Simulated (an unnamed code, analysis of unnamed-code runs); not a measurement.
# Charge state +2 of V_N in GaN (F-43m)

One charge state (+2) of a vacancy in GaN (F-43m), run in a cell of 54 host atoms with 1 N taken out.

Calculated with the unnamed code; plane-wave PAW DFT, PBE; relaxation and single points of a defect supercell at fixed charge in a uniform background.

### 1. Set-up

The cell holds 53 atoms: 27 Ga and 26 N. Cell: a = 9.650 Å, b = 9.650 Å, c = 9.650 Å, α = 60.0°, β = 60.0°, γ = 60.0°. It derives from GaN (space group F-43m). Nearest the centre at fractional (0.417, 0.417, 0.417): Ga32 at 1.97 Å, Ga44 at 1.97 Å, Ga28 at 1.97 Å, Ga27 at 1.97 Å, N45 at 3.22 Å, N33 at 3.22 Å, N39 at 3.22 Å, N43 at 3.22 Å. The cell carries charge +2.

Structure file:

```xyz
53
Lattice="0.0000 6.8233 6.8233 6.8233 0.0000 6.8233 6.8233 6.8233 0.0000" Properties=species:S:1:pos:R:3 pbc="T T T"
Ga    0.0000    0.0000    0.0000
N     1.1372    1.1372    1.1372
Ga    2.2744    2.2744    0.0000
N     3.4116    3.4116    1.1372
Ga    4.5488    4.5488    0.0000
N     5.6861    5.6861    1.1372
Ga    2.2744    0.0000    2.2744
N     3.4116    1.1372    3.4116
Ga    4.5488    2.2744    2.2744
N     5.6861    3.4116    3.4116
Ga    6.8233    4.5488    2.2744
N     7.9605    5.6861    3.4116
Ga    4.5488    0.0000    4.5488
N     5.6861    1.1372    5.6861
Ga    6.8233    2.2744    4.5488
N     7.9605    3.4116    5.6861
Ga    9.0977    4.5488    4.5488
N    10.2349    5.6861    5.6861
Ga    0.0000    2.2744    2.2744
N     1.1372    3.4116    3.4116
Ga    2.2744    4.5488    2.2744
N     3.4116    5.6861    3.4116
Ga    4.5488    6.8233    2.2744
N     5.6861    7.9605    3.4116
Ga    2.2744    2.2744    4.5488
N     3.4116    3.4116    5.6861
Ga    4.5488    4.5488    4.5488
Ga    6.8233    6.8233    4.5488
N     7.9605    7.9605    5.6861
Ga    4.5488    2.2744    6.8233
N     5.6861    3.4116    7.9605
Ga    6.8233    4.5488    6.8233
N     7.9605    5.6861    7.9605
Ga    9.0977    6.8233    6.8233
N    10.2349    7.9605    7.9605
Ga    0.0000    4.5488    4.5488
N     1.1372    5.6861    5.6861
Ga    2.2744    6.8233    4.5488
N     3.4116    7.9605    5.6861
Ga    4.5488    9.0977    4.5488
N     5.6861   10.2349    5.6861
Ga    2.2744    4.5488    6.8233
N     3.4116    5.6861    7.9605
Ga    4.5488    6.8233    6.8233
N     5.6861    7.9605    7.9605
Ga    6.8233    9.0977    6.8233
N     7.9605   10.2349    7.9605
Ga    4.5488    4.5488    9.0977
N     5.6861    5.6861   10.2349
Ga    6.8233    6.8233    9.0977
N     7.9605    7.9605   10.2349
Ga    9.0977    9.0977    9.0977
N    10.2349   10.2349   10.2349
```

The host's dielectric constants go in as inputs: 6.00 for the electrons alone, 10.56 with the ions, computed on the host (DFPT, PBEsol, on the r2SCAN cell), and a cell off the functional's own equilibrium shifts the ionic part.

The cell's shortest repeat is 9.6 Å.

The run is spin-polarised, with the moment locked to 1 μB.

### 2. Relaxing the atoms, PBE

Random displacements of about 0.05 Å break the site symmetry at the start, so that the relaxation can reach a distorted minimum if there is one. Forces are taken at the zone centre alone. The cell holds 2 electrons fewer than the neutral one, with a uniform background that keeps it neutral on the whole. The electron count is odd, so at least one spin is unpaired; this run locks the moment at 1 μB.

The input, qp2_M1.relax_smeared/input.yaml:

```yaml
crystal:
  lattice:
    - [0.0, 6.82326035, 6.82326035]
    - [6.82326035, 0.0, 6.82326035]
    - [6.82326035, 6.82326035, 0.0]
  atoms:
    - { symbol: Ga, position: [0.0, 0.0, 0.0] }
    - { symbol: "N", position: [0.08333333, 0.08333333, 0.08333333] }
    - { symbol: Ga, position: [0.0, 0.0, 0.33333333] }
    - { symbol: "N", position: [0.08333333, 0.08333333, 0.41666667] }
    - { symbol: Ga, position: [0.0, 0.0, 0.66666667] }
    - { symbol: "N", position: [0.08333333, 0.08333333, 0.75] }
    - { symbol: Ga, position: [0.0, 0.33333333, 0.0] }
    - { symbol: "N", position: [0.08333333, 0.41666667, 0.08333333] }
    - { symbol: Ga, position: [0.0, 0.33333333, 0.33333333] }
    - { symbol: "N", position: [0.08333333, 0.41666667, 0.41666667] }
    - { symbol: Ga, position: [0.0, 0.33333333, 0.66666667] }
    - { symbol: "N", position: [0.08333333, 0.41666667, 0.75] }
    - { symbol: Ga, position: [0.0, 0.66666667, 0.0] }
    - { symbol: "N", position: [0.08333333, 0.75, 0.08333333] }
    - { symbol: Ga, position: [0.0, 0.66666667, 0.33333333] }
    - { symbol: "N", position: [0.08333333, 0.75, 0.41666667] }
    - { symbol: Ga, position: [0.0, 0.66666667, 0.66666667] }
    - { symbol: "N", position: [0.08333333, 0.75, 0.75] }
    - { symbol: Ga, position: [0.33333333, 0.0, 0.0] }
    - { symbol: "N", position: [0.41666667, 0.08333333, 0.08333333] }
    - { symbol: Ga, position: [0.33333333, 0.0, 0.33333333] }
    - { symbol: "N", position: [0.41666667, 0.08333333, 0.41666667] }
    - { symbol: Ga, position: [0.33333333, 0.0, 0.66666667] }
    - { symbol: "N", position: [0.41666667, 0.08333333, 0.75] }
    - { symbol: Ga, position: [0.33333333, 0.33333333, 0.0] }
    - { symbol: "N", position: [0.41666667, 0.41666667, 0.08333333] }
    - { symbol: Ga, position: [0.33333333, 0.33333333, 0.33333333] }
    - { symbol: Ga, position: [0.33333333, 0.33333333, 0.66666667] }
    - { symbol: "N", position: [0.41666667, 0.41666667, 0.75] }
    - { symbol: Ga, position: [0.33333333, 0.66666667, 0.0] }
    - { symbol: "N", position: [0.41666667, 0.75, 0.08333333] }
    - { symbol: Ga, position: [0.33333333, 0.66666667, 0.33333333] }
    - { symbol: "N", position: [0.41666667, 0.75, 0.41666667] }
    - { symbol: Ga, position: [0.33333333, 0.66666667, 0.66666667] }
    - { symbol: "N", position: [0.41666667, 0.75, 0.75] }
    - { symbol: Ga, position: [0.66666667, 0.0, 0.0] }
    - { symbol: "N", position: [0.75, 0.08333333, 0.08333333] }
    - { symbol: Ga, position: [0.66666667, 0.0, 0.33333333] }
    - { symbol: "N", position: [0.75, 0.08333333, 0.41666667] }
    - { symbol: Ga, position: [0.66666667, 0.0, 0.66666667] }
    - { symbol: "N", position: [0.75, 0.08333333, 0.75] }
    - { symbol: Ga, position: [0.66666667, 0.33333333, 0.0] }
    - { symbol: "N", position: [0.75, 0.41666667, 0.08333333] }
    - { symbol: Ga, position: [0.66666667, 0.33333333, 0.33333333] }
    - { symbol: "N", position: [0.75, 0.41666667, 0.41666667] }
    - { symbol: Ga, position: [0.66666667, 0.33333333, 0.66666667] }
    - { symbol: "N", position: [0.75, 0.41666667, 0.75] }
    - { symbol: Ga, position: [0.66666667, 0.66666667, 0.0] }
    - { symbol: "N", position: [0.75, 0.75, 0.08333333] }
    - { symbol: Ga, position: [0.66666667, 0.66666667, 0.33333333] }
    - { symbol: "N", position: [0.75, 0.75, 0.41666667] }
    - { symbol: Ga, position: [0.66666667, 0.66666667, 0.66666667] }
    - { symbol: "N", position: [0.75, 0.75, 0.75] }
  host:
    repeats: [3, 3, 3]
    atoms:
      - { symbol: Ga, position: [0.0, 0.0, 0.0] }
      - { symbol: "N", position: [0.25, 0.25, 0.25] }
total_charge: 2
basis:
  ecutwfc: 420
  xc_grid: 2
hamiltonian:
  xc: pbe
  pseudopotentials: { kind: paw, paw: { folder: soft_1 } }
kpoints:
  mp_grid: { grid: [1, 1, 1] }
magnetization:
  spin_polarized: true
  initial_magnetization: 1
  spin_locking: { lock_magnetization: hard }
scf:
  occupations: { method: fermi_dirac, width: 0.01 }
  max_iter: 60
output:
  forces: true
  charged_corrections:
    epsilon: 6.0
    static_epsilon: 10.56
    defect_position: [0.416667, 0.416667, 0.416667]
relax:
  f_tol: 0.01
  max_steps: 80
  random_displacement: { amplitude: 0.05, seed: 999 }
checkpoint:
  write: "../qp2_M1.relax_smeared.run"
  compress: false
  write_wavefunctions: true
  write_every: 100000
```

Started as:

```sh
> dft run input.yaml --threads 4 --pin off --max-ram 11304MiB --backend cpu --events-out ev --progress --plain --runs-dir out
```

Numbers of over 12 decimals in the logs are rounded to 6 here.

What it wrote:

```text
[... repeated set-up lines and file paths are left out, and long positions are rounded to six places ...]
Engine: dft, aarch64-unknown-linux-gnu
Pseudopotentials: kind: paw
Pseudopotential: Ga, paw, valence charge 13, recommended cutoff 420 eV (normal), soft_1/Ga.paw
Pseudopotential: N, paw, valence charge 5, recommended cutoff 420 eV (normal), soft_1/N.paw
Functional definition: PBE
  parameter kappa = 0.804
  parameter beta = 0.066725
  exchange = pbe_x(kappa = kappa, mu = beta*pi^2/3)
  correlation = pbe_c(beta = beta)
Crystal: 53 atoms, lattice volume = 635.339 Å³
Basis set: ecut = 420 eV, 12387 PW (Γ), exchange–correlation on 144×144×144 points (8 copies of the dense FFT grid, shifted against one another)
Bands: 293, of which v1, the nominal top of the filled ones, is band 240 counted from 1 (239 counted from 0)
Symmetry: 1 space group operations
k-points: 1
Non-local potential: Ga, projectors of the file, l = 0: 2, l = 1: 2, l = 2: 3, l = 3: 1
Non-local potential: N, projectors of the file, l = 0: 2, l = 1: 2, l = 2: 1
PAW form: soft (Blöchl's): semilocal exchange-correlation on the pseudo side does not see the compensation charge
PAW one-centre angular grid: Ga, 590 points (default); XC on 64 Gauss nodes
PAW one-centre angular grid: N, 110 points (default); XC on 64 Gauss nodes
Initial density: superposition of atomic densities (chi_scale 0.1, normalization cell, long waves kept (reshape's long-wave potential 0.24 eV rms))
Starting moments: Σ|m| = 1 μB on 53 of 53 sites
Initial wavefunctions: pseudopotential atomic-orbital guess
Functional: x = pbe(κ = 0.804, μ = 0.219515), c = pbe(β = 0.066725)
SCF iter   1: F=—  HF=-112181.537013 eV  |F-HF|=—  |Δ(HF+E_count)|=         —  Δρ=6.06e-2 (↑6.00e-2 ↓6.06e-2)  dr2=7.36e1  dr2_m=5.30e-2  M=1.000 μB ∫|m|=1.029 μB  β_m=0.30  ethr=3.10e-3  ⟨swp⟩=5.0  Hψ=1682  notcnv=0  defer=70
preconditioner: auto → Resta (q_TF=auto, 2.603 Å⁻¹)  ε∞=4.7  [insulator: Δε(μ)=0.041 eV  Ē_g=16.660 eV  σ=0.010 eV  W_gap=0.77  n_scr=168 (ndim 8)  ℏωp=32.2 eV  f_vac=0.000  D(μ)=21.64/eV (n_scr^D=168)  ε∞_Penn≈4.7]
spin=Collinear: Resta preconditioning applied to the charge; magnetization (m = ρ↑ − ρ↓) channel mixes plain (no charge-response kernel on spin).
SCF iter   2: F=—  HF=-112166.445424 eV  |F-HF|=—  |Δ(HF+E_count)|=    1.51e1  Δρ=3.69e-2 (↑3.61e-2 ↓3.69e-2)  dr2=2.38e1  dr2_m=2.10e-2  M=1.000 μB ∫|m|=1.043 μB  β_m=0.49  ethr=3.10e-3  ⟨swp⟩=2.0  Hψ=800  notcnv=0  defer=98
SCF iter   3: F=—  HF=-112159.911884 eV  |F-HF|=—  |Δ(HF+E_count)|=    6.53e0  Δρ=1.13e-2 (↑1.08e-2 ↓1.13e-2)  dr2=2.05e0  dr2_m=5.13e-3  M=1.000 μB ∫|m|=1.099 μB  β_m=0.68  ethr=3.10e-3  ⟨swp⟩=2.0  Hψ=974  notcnv=0  defer=98
SCF iter   4: F=—  HF=-112159.581248 eV  |F-HF|=—  |Δ(HF+E_count)|=   3.31e-1  Δρ=3.92e-3 (↑2.60e-3 ↓3.92e-3)  dr2=3.11e-1  dr2_m=6.79e-3  M=1.000 μB ∫|m|=1.131 μB  β_m=0.66  ethr=4.27e-4  ⟨swp⟩=3.0  Hψ=1160  notcnv=0  defer=98
SCF iter   5: F=—  HF=-112159.583260 eV  |F-HF|=—  |Δ(HF+E_count)|=   2.01e-3  Δρ=2.12e-3 (↑1.70e-3 ↓2.12e-3)  dr2=7.73e-2  dr2_m=1.27e-3  M=1.000 μB ∫|m|=1.146 μB  β_m=0.82  ethr=6.50e-5  ⟨swp⟩=2.0  Hψ=932  notcnv=0  defer=98
SCF iter   6: F=—  HF=-112159.622249 eV  |F-HF|=—  |Δ(HF+E_count)|=   3.90e-2  Δρ=1.08e-3 (↑9.69e-4 ↓1.08e-3)  dr2=1.89e-2  dr2_m=1.49e-4  M=1.000 μB ∫|m|=1.143 μB  β_m=0.63  ethr=1.61e-5  ⟨swp⟩=2.0  Hψ=942  notcnv=0  defer=98
SCF iter   7: F=—  HF=-112159.617571 eV  |F-HF|=—  |Δ(HF+E_count)|=   4.68e-3  Δρ=2.06e-4 (↑1.96e-4 ↓2.06e-4)  dr2=6.72e-4  dr2_m=6.32e-6  M=1.000 μB ∫|m|=1.147 μB  β_m=0.79  ethr=3.95e-6  ⟨swp⟩=2.0  Hψ=976  notcnv=0  defer=98
SCF iter   8: F=—  HF=-112159.618790 eV  |F-HF|=—  |Δ(HF+E_count)|=   1.22e-3  Δρ=7.07e-5 (↑6.01e-5 ↓7.07e-5)  dr2=7.85e-5  dr2_m=1.74e-6  M=1.000 μB ∫|m|=1.148 μB  β_m=0.89  ethr=1.40e-7  ⟨swp⟩=2.0  Hψ=1063  notcnv=0  defer=98
SCF iter   9: F=—  HF=-112159.618964 eV  |F-HF|=—  |Δ(HF+E_count)|=   1.74e-4  Δρ=7.36e-5 (↑4.50e-5 ↓7.36e-5)  dr2=9.61e-5  dr2_m=2.98e-6  M=1.000 μB ∫|m|=1.148 μB  β_m=0.71  ethr=1.64e-8  ⟨swp⟩=2.0  Hψ=968  notcnv=0  defer=98
SCF iter  10: F=—  HF=-112159.618951 eV  |F-HF|=—  |Δ(HF+E_count)|=   1.28e-5  Δρ=1.01e-5 (↑9.10e-6 ↓1.01e-5)  dr2=1.70e-6  dr2_m=4.09e-8  M=1.000 μB ∫|m|=1.148 μB  β_m=0.81  ethr=5.22e-10  ⟨swp⟩=3.0  Hψ=2039  notcnv=0
SCF iter  11: F=—  HF=-112159.618953 eV  |F-HF|=—  |Δ(HF+E_count)|=   1.71e-6  Δρ=7.11e-6 (↑4.45e-6 ↓7.11e-6)  dr2=7.41e-7  dr2_m=4.05e-8  M=1.000 μB ∫|m|=1.148 μB  β_m=0.66  ethr=3.56e-10  ⟨swp⟩=4.0  Hψ=1557  notcnv=0
SCF iter  12: F=-112159.618953 eV  HF=-112159.618953 eV  |F-HF|=1.35e-8  |Δ(HF+E_count)|=   1.49e-7  Δρ=2.59e-6 (↑2.24e-6 ↓2.59e-6)  dr2=8.76e-8  dr2_m=5.32e-9  M=1.000 μB ∫|m|=1.148 μB  ethr=1.55e-10  ⟨swp⟩=4.0  Hψ=1556  notcnv=0
SCF 1 converged in 12 iterations: F = -112159.618953 eV  dr2 = 8.76e-8
  greatest PAW one-centre occupation: 0.995 electrons in one spin orbital (limit 2), on the Ga atom at site 43 (counted from 0), in its partial waves of l = 2
relax step   1: F+E_penalty+E_count = -112159.61895291 eV  Δ(F+E_penalty+E_count) = +0.000e0 eV  max|allowed force component| = 1.597e0 eV/Å  Δτ_max = 0.0000 Å  (12 SCF iters, dr2 threshold 2.50e-6 eV, accepted)
[... the SCF cycles and remarks between the steps are left out from here to the last step ...]
relax step   2: F+E_penalty+E_count = -112160.46741707 eV  Δ(F+E_penalty+E_count) = -8.485e-1 eV  max|allowed force component| = 8.253e-1 eV/Å  Δτ_max = 0.0565 Å  (8 SCF iters, dr2 threshold 1.00e-4 eV, accepted)
relax step   3: F+E_penalty+E_count = -112160.77979071 eV  Δ(F+E_penalty+E_count) = -3.124e-1 eV  max|allowed force component| = 6.744e-2 eV/Å  Δτ_max = 0.0422 Å  (8 SCF iters, dr2 threshold 4.26e-5 eV, accepted)
relax step   4: F+E_penalty+E_count = -112160.78186615 eV  Δ(F+E_penalty+E_count) = -2.075e-3 eV  max|allowed force component| = 1.923e-2 eV/Å  Δτ_max = 0.0089 Å  (9 SCF iters, dr2 threshold 2.84e-7 eV, accepted)
relax step   5: F+E_penalty+E_count = -112160.78224081 eV  Δ(F+E_penalty+E_count) = -3.747e-4 eV  max|allowed force component| = 9.984e-3 eV/Å  Δτ_max = 0.0052 Å  (8 SCF iters, accepted)
relax step   6: F+E_penalty+E_count = -112160.78234725 eV  Δ(F+E_penalty+E_count) = -1.064e-4 eV  max|allowed force component| = 5.011e-3 eV/Å  Δτ_max = 0.0027 Å  (8 SCF iters, accepted)
relax step   7: F+E_penalty+E_count = -112160.78238181 eV  Δ(F+E_penalty+E_count) = -3.456e-5 eV  max|allowed force component| = 3.667e-3 eV/Å  Δτ_max = 0.0010 Å  (8 SCF iters, accepted)
relax step   8: F+E_penalty+E_count = -112160.78240650 eV  Δ(F+E_penalty+E_count) = -2.469e-5 eV  max|allowed force component| = 2.583e-3 eV/Å  Δτ_max = 0.0008 Å  (8 SCF iters, accepted)
SCF iter   1: F=—  HF=-112160.782019 eV  |F-HF|=—  |Δ(HF+E_count)|=         —  Δρ=4.51e-5 (↑3.29e-5 ↓4.51e-5)  dr2=1.48e-5  dr2_m=1.23e-6  M=1.000 μB ∫|m|=1.138 μB  β_m=0.30  ethr=5.95e-8  ⟨swp⟩=4.0  Hψ=1432  notcnv=0  defer=98
SCF iter   2: F=—  HF=-112160.782412 eV  |F-HF|=—  |Δ(HF+E_count)|=   3.93e-4  Δρ=3.14e-5 (↑2.25e-5 ↓3.14e-5)  dr2=6.45e-6  dr2_m=6.81e-7  M=1.000 μB ∫|m|=1.138 μB  β_m=0.59  ethr=3.09e-9  ⟨swp⟩=1.0  Hψ=674  notcnv=0  defer=98
SCF iter   3: F=—  HF=-112160.782411 eV  |F-HF|=—  |Δ(HF+E_count)|=   9.85e-7  Δρ=9.85e-6 (↑3.23e-6 ↓9.85e-6)  dr2=6.12e-7  dr2_m=1.44e-7  M=1.000 μB ∫|m|=1.138 μB  β_m=0.59  ethr=1.35e-9  ⟨swp⟩=2.0  Hψ=963  notcnv=0  defer=98
iter 4 did not close the SCF: its close was put off for a magnetic moment that had not settled (scf_convergence_deferred on its scf_iter line)
SCF iter   4: F=-112160.782411 eV  HF=-112160.782411 eV  |F-HF|=7.64e-9  |Δ(HF+E_count)|=   6.99e-8  Δρ=4.39e-6 (↑1.81e-6 ↓4.39e-6)  dr2=7.82e-8  dr2_m=3.78e-8  M=1.000 μB ∫|m|=1.138 μB  β_m=0.79  ethr=2.09e-11  ⟨swp⟩=2.0  Hψ=1822  notcnv=0
iter 5 did not close the SCF: its close was put off for a magnetic moment that had not settled (scf_convergence_deferred on its scf_iter line)
SCF iter   5: F=-112160.782411 eV  HF=-112160.782411 eV  |F-HF|=2.47e-8  |Δ(HF+E_count)|=   4.35e-8  Δρ=1.87e-6 (↑8.66e-7 ↓1.87e-6)  dr2=3.43e-8  dr2_m=4.66e-9  M=1.000 μB ∫|m|=1.138 μB  β_m=0.74  ethr=1.63e-11  ⟨swp⟩=1.0  Hψ=1562  notcnv=0
iter 6 did not close the SCF: its close was put off for a magnetic moment that had not settled (scf_convergence_deferred on its scf_iter line)
SCF iter   6: F=-112160.782411 eV  HF=-112160.782411 eV  |F-HF|=3.20e-10  |Δ(HF+E_count)|=   3.41e-9  Δρ=7.51e-7 (↑3.01e-7 ↓7.51e-7)  dr2=3.31e-9  dr2_m=1.01e-9  M=1.000 μB ∫|m|=1.138 μB  β_m=0.87  ethr=7.15e-12  ⟨swp⟩=1.0  Hψ=1546  notcnv=0
SCF iter   7: F=-112160.782411 eV  HF=-112160.782411 eV  |F-HF|=3.35e-10  |Δ(HF+E_count)|=   1.51e-9  Δρ=2.74e-7 (↑1.20e-7 ↓2.74e-7)  dr2=5.42e-10  dr2_m=1.22e-10  M=1.000 μB ∫|m|=1.138 μB  ethr=1.00e-12  ⟨swp⟩=1.0  Hψ=1562  notcnv=0
SCF 9 converged in 7 iterations: F = -112160.782411 eV  dr2 = 5.42e-10
relax step   9: F+E_penalty+E_count = -112160.78241124 eV  Δ(F+E_penalty+E_count) = -4.739e-6 eV  max|allowed force component| = 2.012e-3 eV/Å  Δτ_max = 0.0006 Å  (7 SCF iters, accepted)
NSCF: frozen V_eff on 1 k-points
the band table was solved once a step of the walk had ended and its energy, with any forces and stress, was formed, with the checks that follow a solve (2153 applications of the Hamiltonian). They found nothing against the state; [...]
SCF converged after 7 iterations
Stability checked in part: among states of this total moment the steps that led to this state did not find it unstable. No probe was made; neither looks for a lower state of another moment (fixed_total_moment; see scf.lower_state_search)
Magnetization: 1.0000 μB (240.0000 up, 239.0000 down)
Absolute magnetization: 1.1416 μB (∫|ρ↑−ρ↓|, with the PAW one-centre terms)
Spin contamination: 0.0007 ħ² per cell (⟨S²⟩ above its minimum at these occupations)
Per-site moments (μB) at R_I (Å): [(0.00226445, 0.810989), (0.043706, 0.810569), (0.00120325, 0.810600), [... 50 left out ...]
Free energy (F): -112160.782411 eV
Harris-Foulkes:  -112160.782411 eV  (|F-HF|=3.35e-10)
Internal energy: -112160.770808 eV  (E = F + TS)
E sigma→0 (E₀):  -112160.776609 eV
Entropy (-TS):   -0.011604 eV (-0.219 meV/atom)
Fermi energy:    9.146576 (↑ 10.104597, ↓ 9.146390) eV
--- Per-component energies (eV) ---
  E_band       = -408.271866
  E_kinetic    = 6328.158047
  E_local      = -39084.116340  (includes V_loc(G=0)·N_el)
  E_nonlocal   = -1515.675299
  E_hartree    = 24519.407121
  E_xc         = -3207.850340
  E_vxc        = -3413.775723  (∫ρ·V_xc dr)
  E_paw        = -57238.798257  (= ΣΔE_a)
  E_vpaw       = -11761.696176  (= ΣTr[D̂ρ^β])
  E_aug_tail   = 0.019386  (compensation charges beyond the density's cutoff)
  E_ewald      = -41961.915126
  E_smearing   = -0.011604  (= −TS)
  E_closure    = 0.000000  (closes the sum)
  E_deformation_potential = 34.633969  (in the stress; not in F)
  Σ components = -112160.782411   (vs F -112160.782411, Δ=0.00e0)
--- Forces (eV/Å), atoms counted from 1 ---
  atom   1  Ga     0.00010385     0.00082632     0.00010877
  atom   2  N     -0.00059803     0.00005813    -0.00152549
  [... 9 atoms left out ...]
  atom  12  N     -0.00045851    -0.00082812    -0.00046504
  [... 3 atoms left out ...]
  atom  16  N     -0.00060598    -0.00018324    -0.00007330
  [... 7 atoms left out ...]
  atom  24  N     -0.00201206    -0.00000439    -0.00023334
  [... 2 atoms left out ...]
  atom  27  Ga     0.00060697    -0.00029156     0.00105707
  atom  28  Ga    -0.00078072    -0.00107355     0.00041289
  [... 2 atoms left out ...]
  atom  31  N     -0.00023652     0.00056638    -0.00035537
  atom  32  Ga    -0.00050080    -0.00084487     0.00000144
  [... 6 atoms left out ...]
  atom  39  N     -0.00001098    -0.00013928    -0.00152333
  [... 3 atoms left out ...]
  atom  43  N      0.00024111    -0.00032370    -0.00033072
  atom  44  Ga     0.00020988    -0.00030848     0.00035537
  [... 9 atoms left out ...]
  max |Σ_I F_I| component: 2.48e-5 eV/Å
--- Charged-cell corrections in eV (Makov–Payne, q = +2.000 e, ε = 10.560) ---
  F (periodic)     = -112160.782411  (uncorrected; the corrections below are reported, never added to it)
  E_corr1          = +0.916267  (monopole, q²α_M/2εL)
  F Makov-Payne    = -112159.866144  (F + E_corr1; no measured alignment; for a localised charge, not one spread in a band: unchecked)
  no potential alignment in this run, which stands beside a crystal: run the host's input off dft write-host-input, and read the two finished runs by dft place-levels (neither reads a slab, a wire or a sheet, whose cell leaves a vacuum)
--- Band table (eV) ---
  k-point 0 ↑: bands = ["-6.5195", "-5.9377", "-5.9330", "-5.9329", [... 285 left out ...] "17.6795", "17.6956", "17.6958", "18.5110"]
  k-point 0 ↓: bands = ["-6.4834", "-5.9130", "-5.9098", "-5.9097", [... 285 left out ...] "17.7116", "17.7133", "17.7135", "18.5355"]
--- Relaxed structure (9 steps of the walk, 9 accepted, 0 SCFs on fresh bases) ---
  F+E_penalty+E_count = -112160.78241124 eV   max|allowed force component| = 2.012e-3 eV/Å
  atoms:
    - { symbol: Ga, position: [0.000260, -0.000905, -0.000868] }
    - { symbol: N, position: [0.083928, 0.082774, 0.082796] }
    [... 9 atoms left out ...]
    - { symbol: N, position: [0.084875, 0.416452, 0.748217] }
    [... 3 atoms left out ...]
    - { symbol: N, position: [0.084869, 0.748176, 0.416495] }
    [... 7 atoms left out ...]
    - { symbol: N, position: [0.417612, 0.083710, 0.748223] }
    [... 2 atoms left out ...]
    - { symbol: Ga, position: [0.332189, 0.331023, 0.331067] }
    - { symbol: Ga, position: [0.332520, 0.331348, 0.670683] }
    [... 2 atoms left out ...]
    - { symbol: N, position: [0.417614, 0.748178, 0.083743] }
    - { symbol: Ga, position: [0.332527, 0.670608, 0.331402] }
    [... 6 atoms left out ...]
    - { symbol: N, position: [0.749346, 0.083709, 0.416487] }
    [... 3 atoms left out ...]
    - { symbol: N, position: [0.749344, 0.416451, 0.083743] }
    - { symbol: Ga, position: [0.671778, 0.331358, 0.331398] }
    [... 9 atoms left out ...]
```

Run time: 1.9 min. Hardware: 4 threads of Arm Neoverse V1, shared host; peak memory 1.5 GiB; 7.4 min of CPU time.

(Continued in part 2 of 2.)

[Logs are printed without paths, hosts, clocks, repeated set-up lines and the standing remarks that a program may print on its own settings, such as how far it seeks lower states.]

[Hosts, paths, dates, database ids (printed as entryN), source tags and the programs' standing remarks are cut or masked in the printed files.]

[A defect's name tells the site on which it was built; relaxed atoms can leave that site.]

[For some hosts the program warned that the k-mesh of the response run may be too coarse for force constants and the static dielectric constant; such warnings are not shown here.]
